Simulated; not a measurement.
# Lattice dynamics of NbAgO3 (Pm-3m)

Wanted: vibrations and spectra of NbAgO3 (Pm-3m); the cell is already relaxed. After the zone centre comes a 4×4×4 q mesh on a 8×8×8 k mesh.

Program: an electronic-structure code. Level of theory: DFT PBEsol, scalar-relativistic, plane waves, PAW; PAW set soft_1. Results are calculated unless marked as measured.

### 1. The starting structure

It takes space group Pm-3m (No. 221, cubic). The conventional cell has a = 3.950 Å, b = 3.950 Å, c = 3.950 Å, α = 90.00°, β = 90.00°, γ = 90.00°. Nearest to Nb lie 6 O at 1.98 Å. Nearest to Ag lie 12 O at 2.79 Å. O has 2 Nb at 1.98 Å nearest. Farther neighbours and most contacts between anions are not listed.

Coordinates:

```cif
data_structure
_symmetry_space_group_name_H-M 'P 1'
_symmetry_Int_Tables_number 1
_cell_length_a 3.9503
_cell_length_b 3.9503
_cell_length_c 3.9503
_cell_angle_alpha 90.000
_cell_angle_beta 90.000
_cell_angle_gamma 90.000
_cell_volume 61.64
loop_
_atom_site_label
_atom_site_type_symbol
_atom_site_fract_x
_atom_site_fract_y
_atom_site_fract_z
_atom_site_occupancy
Nb1 Nb 0.00000 0.00000 0.00000 1
Ag2 Ag 0.50000 0.50000 0.50000 1
O3 O 0.50000 0.00000 0.00000 1
O4 O 0.00000 0.50000 0.00000 1
O5 O 0.00000 0.00000 0.50000 1
```

### 2. Linear response at the zone centre

The cell comes from relaxations at this level that are not shown. The zone centre comes first: it holds the modes that light can see, as far as symmetry allows. The response to a homogeneous field gives the Born charges and the dielectric tensor, and its change with displacement the Raman tensors.

The input, input.yaml:

```yaml
crystal:
  lattice:
    - [3.9502618676, 0.0, 0.0]
    - [0.0, 3.9502618676, 0.0]
    - [0.0, 0.0, 3.9502618676]
  atoms:
    - { symbol: Nb, position: [0.0, 0.0, 0.0] }
    - { symbol: Ag, position: [0.5, 0.5, 0.5] }
    - { symbol: O, position: [0.5, 0.0, 0.0] }
    - { symbol: O, position: [0.0, 0.5, 0.0] }
    - { symbol: O, position: [0.0, 0.0, 0.5] }
kpoints:
  mp_grid: { grid: [8, 8, 8] }
hamiltonian:
  xc: pbesol
  pseudopotentials: { kind: paw, paw: { folder: soft_1 }, xc_functional: pbe }
scf:
  occupations: { method: fixed }
output:
  eigenvalues: true
phonons:
  method: dfpt
  dielectric: true
  rigid_motions: translations
  raman: true
```

Run with:

```
dft run input.yaml --threads 4 --pin off --max-ram 10240MiB --backend cpu --events-out ev --progress --plain --runs-dir out
```

Numbers of over 12 decimals in the logs are rounded to 6 here.

What it wrote:

```text
Engine: dft, aarch64-unknown-linux-gnu
Pseudopotentials: kind: paw
Pseudopotential: Nb, paw, valence charge 13, recommended cutoff 420 eV (normal), soft_1/Nb.paw
Pseudopotential: Ag, paw, valence charge 19, recommended cutoff 420 eV (normal), soft_1/Ag.paw
Pseudopotential: O, paw, valence charge 6, recommended cutoff 420 eV (normal), soft_1/O.paw
Functional definition: PBEsol
  exchange = pbesol_x
  correlation = pbesol_c
Crystal: 5 atoms, lattice volume = 61.642 Å³
Basis set: ecut = 420 eV, 1213 PW (Γ), exchange–correlation on 54×54×54 points (8 copies of the dense FFT grid, shifted against one another)
Bands: 30, of which v1, the nominal top of the filled ones, is band 25 counted from 1 (24 counted from 0)
Symmetry: 48 space group operations
k-points: 170 of 512 (irreducible under 2 space group operations, time reversal used)
Non-local potential: Nb, projectors of the file, l = 0: 3, l = 1: 2, l = 2: 2, l = 3: 1
Non-local potential: Ag, projectors of the file, l = 0: 3, l = 1: 2, l = 2: 2, l = 3: 1
Non-local potential: O, projectors of the file, l = 0: 2, l = 1: 2, l = 2: 1
PAW form: soft (Blöchl's): semilocal exchange-correlation on the pseudo side does not see the compensation charge
PAW frozen core: Nb, regenerated for the run's functional, and the local potential with it (the file was generated under x = pbe(κ = 0.804, μ = 0.219515), c = pbe(β = 0.066725))
PAW frozen core: Ag, regenerated for the run's functional, and the local potential with it (the file was generated under x = pbe(κ = 0.804, μ = 0.219515), c = pbe(β = 0.066725))
PAW frozen core: O, regenerated for the run's functional, and the local potential with it (the file was generated under x = pbe(κ = 0.804, μ = 0.219515), c = pbe(β = 0.066725))
PAW one-centre angular grid: Nb, 590 points (default); XC on 64 Gauss nodes
PAW one-centre angular grid: Ag, 590 points (default); XC on 64 Gauss nodes
PAW one-centre angular grid: O, 110 points (default); XC on 64 Gauss nodes
Initial density: superposition of atomic densities (chi_scale 0.1, normalization cell, long waves kept (reshape's long-wave potential 0.01 eV rms))
Initial wavefunctions: pseudopotential atomic-orbital guess
Functional: x = pbesol(κ = 0.804, μ = 0.123457), c = pbesol(β = 0.046)
SCF iter   1: F=—  HF=-13703.012488 eV  |F-HF|=—  |Δ(HF+E_count)|=         —  Δρ=8.30e-2  dr2=4.71e0  ethr=3.10e-3  ⟨swp⟩=4.0  Hψ=16313  notcnv=0  defer=293
preconditioner: auto → Resta (q_TF=auto, 2.635 Å⁻¹)  ε∞=5.4  [insulator: Δε(μ)=1.488 eV  Ē_g=14.276 eV  n_scr=18 (ndim 8)  ℏωp=29.9 eV  f_vac=0.000  ε∞_Penn≈5.4]
SCF iter   2: F=—  HF=-13701.914511 eV  |F-HF|=—  |Δ(HF+E_count)|=    1.10e0  Δρ=3.82e-2  dr2=4.57e-1  ethr=3.10e-3  ⟨swp⟩=2.7  Hψ=10929  notcnv=0  defer=210
SCF iter   3: F=—  HF=-13701.843313 eV  |F-HF|=—  |Δ(HF+E_count)|=   7.12e-2  Δρ=1.53e-2  dr2=8.94e-2  ethr=9.14e-4  ⟨swp⟩=2.1  Hψ=7596  notcnv=0  defer=424
SCF iter   4: F=—  HF=-13701.841597 eV  |F-HF|=—  |Δ(HF+E_count)|=   1.72e-3  Δρ=4.64e-3  dr2=7.64e-3  ethr=1.79e-4  ⟨swp⟩=2.1  Hψ=8112  notcnv=0  defer=471
SCF iter   5: F=—  HF=-13701.841429 eV  |F-HF|=—  |Δ(HF+E_count)|=   1.68e-4  Δρ=1.17e-3  dr2=5.21e-4  ethr=1.53e-5  ⟨swp⟩=2.0  Hψ=7738  notcnv=0  defer=485
SCF iter   6: F=—  HF=-13701.841596 eV  |F-HF|=—  |Δ(HF+E_count)|=   1.67e-4  Δρ=2.61e-4  dr2=2.68e-5  ethr=1.04e-6  ⟨swp⟩=2.0  Hψ=8792  notcnv=0  defer=477
SCF iter   7: F=—  HF=-13701.841628 eV  |F-HF|=—  |Δ(HF+E_count)|=   3.23e-5  Δρ=3.84e-5  dr2=9.87e-7  ethr=5.36e-8  ⟨swp⟩=2.3  Hψ=7346  notcnv=0  defer=170
SCF iter   8: F=—  HF=-13701.841628 eV  |F-HF|=—  |Δ(HF+E_count)|=   7.57e-7  Δρ=8.19e-6  dr2=3.88e-8  ethr=1.97e-9  ⟨swp⟩=2.5  Hψ=8479  notcnv=0  defer=170
SCF iter   9: F=—  HF=-13701.841628 eV  |F-HF|=—  |Δ(HF+E_count)|=   1.93e-8  Δρ=2.23e-6  dr2=4.12e-9  ethr=7.75e-11  ⟨swp⟩=2.0  Hψ=8193  notcnv=0  defer=170
SCF iter  10: F=-13701.841628 eV  HF=-13701.841628 eV  |F-HF|=1.46e-11  |Δ(HF+E_count)|=  2.13e-10  Δρ=5.01e-7  dr2=9.74e-11  ethr=1.00e-12  ⟨swp⟩=10.5  Hψ=30470  notcnv=0
SCF 1 converged in 10 iterations: F = -13701.841628 eV  dr2 = 9.74e-11
  greatest PAW one-centre occupation: 1.000 electrons in one spin orbital (limit 2), on the Ag atom at site 1 (counted from 0), in its partial waves of l = 0
DFPT response loops at Γ: preconditioner auto → Resta (q_TF=auto, 2.635 Å⁻¹)  ε∞=6.5 (no band partly filled); β = 1.00, the filter's whole step (`scf.mixing.beta` (0.50) is not read by the response loops at its default; to damp them type it under 1.00, their step now; it binds the ground state too); Broyden in place of MSR1
── the response to a field inside a basis, on 10×10×10 k-points: an SCF that follows is theirs, and a resumed run solves both again ──
Bands: 26, of which v1, the nominal top of the filled ones, is band 25 counted from 1 (24 counted from 0)
k-points: 35
Initial density: handed on by an earlier stage of this run
Initial wavefunctions: pseudopotential atomic-orbital guess (no wavefunctions were taken with the density)
Eigensolver: Dense (35 Hₖ)
SCF iter   1: F=—  HF=-13701.823308 eV  |F-HF|=—  |Δ(HF+E_count)|=         —  Δρ=3.86e-4  dr2=1.48e-5  ethr=1.00e-1
preconditioner: auto → Resta (q_TF=auto, 2.635 Å⁻¹)  ε∞=13.1  [insulator: Δε(μ)=1.618 eV  Ē_g=7.916 eV  n_scr=18 (ndim 8)  ℏωp=27.6 eV  f_vac=0.002  ε∞_Penn≈13.1]
SCF iter   2: F=—  HF=-13701.823313 eV  |F-HF|=—  |Δ(HF+E_count)|=   5.06e-6  Δρ=1.82e-4  dr2=5.11e-6  ethr=2.95e-8
SCF iter   3: F=—  HF=-13701.823316 eV  |F-HF|=—  |Δ(HF+E_count)|=   2.06e-6  Δρ=7.81e-5  dr2=7.91e-7  ethr=1.02e-8
SCF iter   4: F=—  HF=-13701.823316 eV  |F-HF|=—  |Δ(HF+E_count)|=   3.29e-7  Δρ=9.05e-6  dr2=4.53e-8  ethr=1.58e-9
SCF iter   5: F=—  HF=-13701.823316 eV  |F-HF|=—  |Δ(HF+E_count)|=   4.21e-9  Δρ=3.33e-6  dr2=9.84e-9  ethr=9.06e-11
SCF iter   6: F=—  HF=-13701.823316 eV  |F-HF|=—  |Δ(HF+E_count)|=   1.22e-9  Δρ=1.11e-6  dr2=1.55e-9  ethr=1.97e-11
SCF iter   7: F=—  HF=-13701.823316 eV  |F-HF|=—  |Δ(HF+E_count)|=  2.22e-10  Δρ=2.64e-7  dr2=1.00e-10  ethr=3.09e-12
SCF iter   8: F=-13701.823316 eV  HF=-13701.823316 eV  |F-HF|=3.64e-12  |Δ(HF+E_count)|=  1.27e-11  Δρ=4.40e-8  dr2=1.62e-12  ethr=1.00e-12
SCF 1 converged in 8 iterations: F = -13701.823316 eV  dr2 = 1.62e-12
DFPT response loops at Γ: preconditioner auto → Resta (q_TF=auto, 2.635 Å⁻¹)  ε∞=6.1 (no band partly filled); β = 1.00, the filter's whole step (`scf.mixing.beta` (0.50) is not read by the response loops at its default; to damp them type it under 1.00, their step now; it binds the ground state too); Broyden in place of MSR1
DFPT response loops at Γ: mixed as the last ones told, above
SCF converged after 10 iterations
Free energy (F): -13701.841628 eV
Harris-Foulkes:  -13701.841628 eV  (|F-HF|=1.46e-11)
Internal energy: -13701.841628 eV  (E = F + TS)
E sigma→0 (E₀):  -13701.841628 eV
Fermi energy:    10.717961 eV
--- Per-component energies (eV) ---
  E_band       = -422.876280
  E_kinetic    = 1345.166203
  E_local      = -4078.912366  (includes V_loc(G=0)·N_el)
  E_nonlocal   = 285.634677
  E_hartree    = 1722.391135
  E_xc         = -532.263379
  E_vxc        = -669.622436  (∫ρ·V_xc dr)
  E_paw        = -7385.765940  (= ΣΔE_a)
  E_vpaw       = -749.926726  (= ΣTr[D̂ρ^β])
  E_aug_tail   = 0.002596  (compensation charges beyond the density's cutoff)
  E_ewald      = -5058.711867
  E_core_change = 0.617313  (= ΣΔE_core)
  E_smearing   = -0.000000  (= −TS)
  E_closure    = 0.000000  (closes the sum)
  Σ components = -13701.841628   (vs F -13701.841628, Δ=0.00e0)
--- Band table (eV; the first three rows and the last of 170) ---
  k-point 0: bands = [... 21 lower, 9.2286, 9.5980, 9.5980, 9.5980, 12.3014, 12.3014, 12.3014, 12.3728, ... 1 higher]
  k-point 1: bands = [... 21 lower, 9.4784, 9.6498, 9.6705, 9.6705, 12.2760, 12.7232, 12.7232, 12.7756, ... 1 higher]
  k-point 2: bands = [... 21 lower, 9.3595, 10.0838, 10.0998, 10.0998, 12.2133, 13.6170, 13.6170, 13.6968, ... 1 higher]
  k-point 169: bands = [... 21 lower, 9.4164, 10.3595, 10.3595, 10.3595, 14.0650, 15.9615, 15.9615, 15.9615, ... 1 higher]
--- Phonons (Γ-DFPT): 4 representative perturbations + reference, on 170 of 512 k-points (Σ response iterations 12) ---
  k mesh reduced under 2 symmetry operations, with k and −k counted as one. Each operation leaves every solved perturbation unchanged. A smaller set is not considered because the run solves the response to a homogeneous field
  ASR residual: 1.445e-4 → 0.000e0 eV/Å²; symmetrization residual: 9.826e-6 eV/Å²
  ASR residual per site (eV/Å²): 8.66e-5 1.11e-4 1.44e-4 1.44e-4 1.44e-4
  Γ frequencies (cm⁻¹): -179.23 -179.23 -179.23 0.00 0.00 0.00 56.28 56.28 56.28 105.96 105.96 105.96 499.00 499.00 499.00
  ε∞ (high-frequency dielectric tensor):
        7.905773    -0.000000     0.000000
       -0.000000     7.905773     0.000000
        0.000000     0.000000     7.905773
  softest optical mode at Γ: -179.23 cm⁻¹; the repairs (sum rule, projections) moved no ω² at Γ by more than (2.23 cm⁻¹)²
  Born effective charges Z* (e; rows j = field, columns β = displacement):
    site 0:
         9.79842    0.00000   -0.00000
        -0.00000    9.79842    0.00000
         0.00000   -0.00000    9.79842
    site 1:
         1.58826    0.00000    0.00000
        -0.00000    1.58826    0.00000
        -0.00000   -0.00000    1.58826
    site 2:
        -7.65450   -0.00000   -0.00000
        -0.00000   -1.86609    0.00000
        -0.00000   -0.00000   -1.86609
    site 3:
        -1.86609    0.00000   -0.00000
         0.00000   -7.65450   -0.00000
        -0.00000    0.00000   -1.86609
    site 4:
        -1.86609    0.00000   -0.00000
        -0.00000   -1.86609    0.00000
        -0.00000   -0.00000   -7.65450
  Z* charge neutrality: 4.809e-3 e pre-enforcement
  solved inside a basis spanned on kpoints, on 10×10×10 k-points transformed towards the longest dipole: ε∞ is read to err by 2.8e-2, Z* by 6.1e-2 e (field_mesh: kpoints solves on kpoints); Z* is corrected for what the basis lacks
  Raman tensors (in the event stream and the table raman_tensors.tsv): an entry may err by 2.8e-3 Å², one of the second-order susceptibility by 3.2e-18 pm/V (basis, points and sum rule); their sum over the sites missed zero by 1.320e-20 Å² ahead of its enforcement
  optical modes at Γ without the LO–TO term, one row a degenerate level:
      ω (cm⁻¹)  modes    IR ((D/Å)²/amu)  static Raman (Å⁴/amu)  depolarisation
       -179.23      3           238.6145                 0.0000               —
         56.28      3             0.3631                 0.0000               —
        105.96      3             0.0000                 0.0000               —
        499.00      3           117.7624                 0.0000               —
  optical modes at Γ + LO–TO along q̂ = [1.0000, 0.0000, 0.0000]:
      ω (cm⁻¹)  modes    IR ((D/Å)²/amu)  static Raman (Å⁴/amu)  depolarisation
       -179.23      2           159.0763                 0.0000               —
         55.70      1             0.0018                 0.0000               —
         56.28      2             0.2421                 0.0000               —
        105.96      3             0.0000                 0.0000               —
        344.20      1             8.9697                 0.0000               —
        499.00      2            78.5083                 0.0000               —
        786.71      1           109.9418                 0.0000               —
  optical modes at Γ + LO–TO along q̂ = [0.0000, 1.0000, 0.0000]:
      ω (cm⁻¹)  modes    IR ((D/Å)²/amu)  static Raman (Å⁴/amu)  depolarisation
       -179.23      2           159.0763                 0.0000               —
         55.70      1             0.0018                 0.0000               —
         56.28      2             0.2421                 0.0000               —
        105.96      3             0.0000                 0.0000               —
        344.20      1             8.9697                 0.0000               —
        499.00      2            78.5083                 0.0000               —
        786.71      1           109.9418                 0.0000               —
  optical modes at Γ + LO–TO along q̂ = [0.0000, 0.0000, 1.0000]:
      ω (cm⁻¹)  modes    IR ((D/Å)²/amu)  static Raman (Å⁴/amu)  depolarisation
       -179.23      2           159.0763                 0.0000               —
         55.70      1             0.0018                 0.0000               —
         56.28      2             0.2421                 0.0000               —
        105.96      3             0.0000                 0.0000               —
        344.20      1             8.9697                 0.0000               —
        499.00      2            78.5083                 0.0000               —
        786.71      1           109.9418                 0.0000               —
```

The job ended after 2.9 min (4 threads of Arm Neoverse V2, shared host; peak memory 1.4 GiB).

Numbers from this step:

* gap on the k-mesh: 1.403 eV
* volume per atom: 12.33 Å³
* sum-rule residual before enforcement: 1.44e-4 eV/Å²
* miss of the charge sum rule: 0.004809 e
* estimated error of the dielectric tensor: 0.02752
* estimated error of the Born charges: 0.06137 e
* point group: m-3m
* highest optical mode at the zone centre (no LO-TO term): 499 cm⁻¹
* lowest optical zone-centre mode: -179.2 cm⁻¹
* mean high-frequency dielectric constant: 7.906
* largest Born charge (third of the trace): 9.798 e
* top of the zone-centre spectrum with the field: 786.7 cm⁻¹

Without the LO-TO term. Patterns of degenerate modes are one choice out of their space. The modes at Γ (shares of kinetic energy by element, %) (negative means imaginary):

```tsv
mode	frequency (cm⁻¹)	symmetry	Nb %	Ag %	O %
1	-179.2	T1u	29	0	71
2	-179.2	T1u	29	0	71
3	-179.2	T1u	29	0	71
4	0.0	acoustic	37	43	19
5	0.0	acoustic	37	43	19
6	0.0	acoustic	37	43	19
7	56.3	T1u	33	56	10
8	56.3	T1u	33	56	10
9	56.3	T1u	33	56	10
10	106.0	T2u	0	0	100
11	106.0	T2u	0	0	100
12	106.0	T2u	0	0	100
13	499.0	T1u	0	0	100
14	499.0	T1u	0	0	100
15	499.0	T1u	0	0	100
```

Displacements in mode 1 (-179.2 cm⁻¹), the largest set to 1:
```
Nb1  0.44 -0.06  0.12
Ag2  0.04 -0.01  0.01
O3  -0.84  0.13 -0.27
O4  -1.00  0.11 -0.27
O5  -1.00  0.13 -0.23
```

Displacements in mode 9 (56.3 cm⁻¹), the largest set to 1:
```
Nb1 -0.83  0.47 -0.33
Ag2  1.00 -0.57  0.40
O3  -0.69  0.35 -0.25
O4  -0.62  0.39 -0.25
O5  -0.62  0.35 -0.27
```

Optical modes at the zone centre, without and with the macroscopic field of the longitudinal modes; each column is sorted by frequency, so a row need not hold one and the same mode. Modes with and without the field, by row:

```tsv
rank among optical modes	no field (cm⁻¹)	q along (1, 0, 0) (cm⁻¹)
1	-179.2	-179.2
2	-179.2	-179.2
3	-179.2	55.7
4	56.3	56.3
5	56.3	56.3
6	56.3	106
7	106	106
8	106	106
9	106	344.2
10	499	499
11	499	499
12	499	786.7
```

Born charge (rows field, columns displacement) (e), principal values of the symmetric part by kind of site:

```tsv
atom	atoms with these values	low	middle	high	mean
Nb1	1	9.80	9.80	9.80	9.80
Ag2	1	1.59	1.59	1.59	1.59
O3	3	-7.65	-1.87	-1.87	-3.80
```

In full for Nb1:

```
9.80 0.00 0.00
0.00 9.80 0.00
0.00 0.00 9.80
```

High-frequency dielectric tensor:

```
7.91 0.00 0.00
0.00 7.91 0.00
0.00 0.00 7.91
```

Transverse modes; imaginary modes are left out. Infrared lines, with heights relative to the strongest:

```tsv
position (cm⁻¹)	label	relative intensity
56	T1u	0.3
106	T2u	0.0
499	T1u	100
```

Before it was imposed, the acoustic sum rule was missed by 1.4e-4 eV/Å² and the charge sum rule by 0.0048 e. Small misses are needed for a sound result but don't prove that mesh and cutoff are converged. The lowest optical mode is imaginary, 179.2i cm⁻¹, so the energy falls along it.

(Part 1 of 2 ends here.)

[Logs are printed without paths, hosts, clocks, repeated set-up lines and the standing remarks that a program may print on its own settings, such as how far it seeks lower states.]

[Hosts, paths, dates, database ids (printed as entryN), source tags and the programs' standing remarks are cut or masked in the printed files.]
